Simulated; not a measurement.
# BaTe: electronic free energy of the static lattice less the lowest against volume, fitted and tested on a withheld row

The database entry behind the starting cell differs from later determinations by our own check (about 2.5 % short), so it need not match the best structure at ambient conditions.

System: BaTe, 1 Ba and 1 Te in the cell, space group Fm-3m. From the study “BaTe: band edges against volume”.

Method: DFT PBE, scalar-relativistic, plane waves, PAW. Settings shared by all rows: cutoff 420 eV, 8×8×8 k-mesh, Gaussian occupations, smearing width 0.01 eV, band mesh 12×12×12. A parabola through the 4 points from -1.5 to 2.0 GPa with the conduction minimum at X gives a gap of 1.66 eV and a slope of -65 meV/GPa at zero pressure. Semilocal functionals usually give gaps that are too small, and light masses that are too light along with them. Spin–orbit coupling is left out, which can shift and split bands of the heavier elements.

Each row is one run; the cell is scaled evenly and the fractional positions agree within 0.0002.

The table, with one value held back (times on 4 threads of Intel Xeon Platinum 8488C (Sapphire Rapids), shared host):

| volume (Å³/atom) | electronic free energy of the static lattice less the lowest (meV/atom) | time |
| --- | --- | --- |
| 37.461 | ? | 2.8 s |
| 39.664 | 44.1 | 2.6 s |
| 41.427 | 12.5 | 3.3 s |
| 42.749 | 0.4 | 3.4 s |
| 45.394 | 0.0 | 3.1 s |
| 46.716 | 9.4 | 3.3 s |

**Question.** Choose a law, fit it, and give the withheld electronic free energy of the static lattice less the lowest (volume = 37.461 Å³/atom).

**Law.** Energy against volume follows the Birch–Murnaghan form, which is a polynomial in the Eulerian strain: second order (which fixes B′ at 4), a parabola in t = (V/42.749)^(−2/3) − 1. In symbols, E = c0 + c1 t + c2 t², with electronic free energy of the static lattice less the lowest in meV/atom.

**Fit.** Least squares on 5 rows gives c0 = 0.40324, c1 = 376.841 and c2 = 9299.43.

```csv
volume (Å³/atom),t,computed,fit,computed − fit
39.664,0.051202,44.1,44.08,0.02
41.427,0.021163,12.5,12.54,-0.04
42.749,0,0.4,0.40,0.00
45.394,-0.039232,0.0,-0.07,0.07
46.716,-0.057445,9.4,9.44,-0.04
```

The slope vanishes at t = -0.02026, so the minimum lies at V = 42.749 × (1 + t)^(−3/2) = 44.08 Å³/atom. There B = V d²E/dV² = (4/9)(1 + t)² (d²E/dt²) / V = 28.8 GPa.

**Prediction.** At volume = 37.461 Å³/atom, t = 0.092021, so the law predicts 113.83 meV/atom. The computed value is 114.9 meV/atom, 1.07 above the prediction. The row lies beyond the fitted rows, so this is an extrapolation. The miss is 26 times the rms residual of the fit, 0.04.

So the prediction fails: the law follows the fitted rows but not this one.

[Launcher and loader lines and one remark on files are left out of these logs.]

[Logs are printed without paths, hosts, clocks, repeated set-up lines and the standing remarks that a program may print on its own settings, such as how far it seeks lower states.]

[Hosts, paths, dates, database ids (printed as entryN), source tags and the programs' standing remarks are cut or masked in the printed files.]
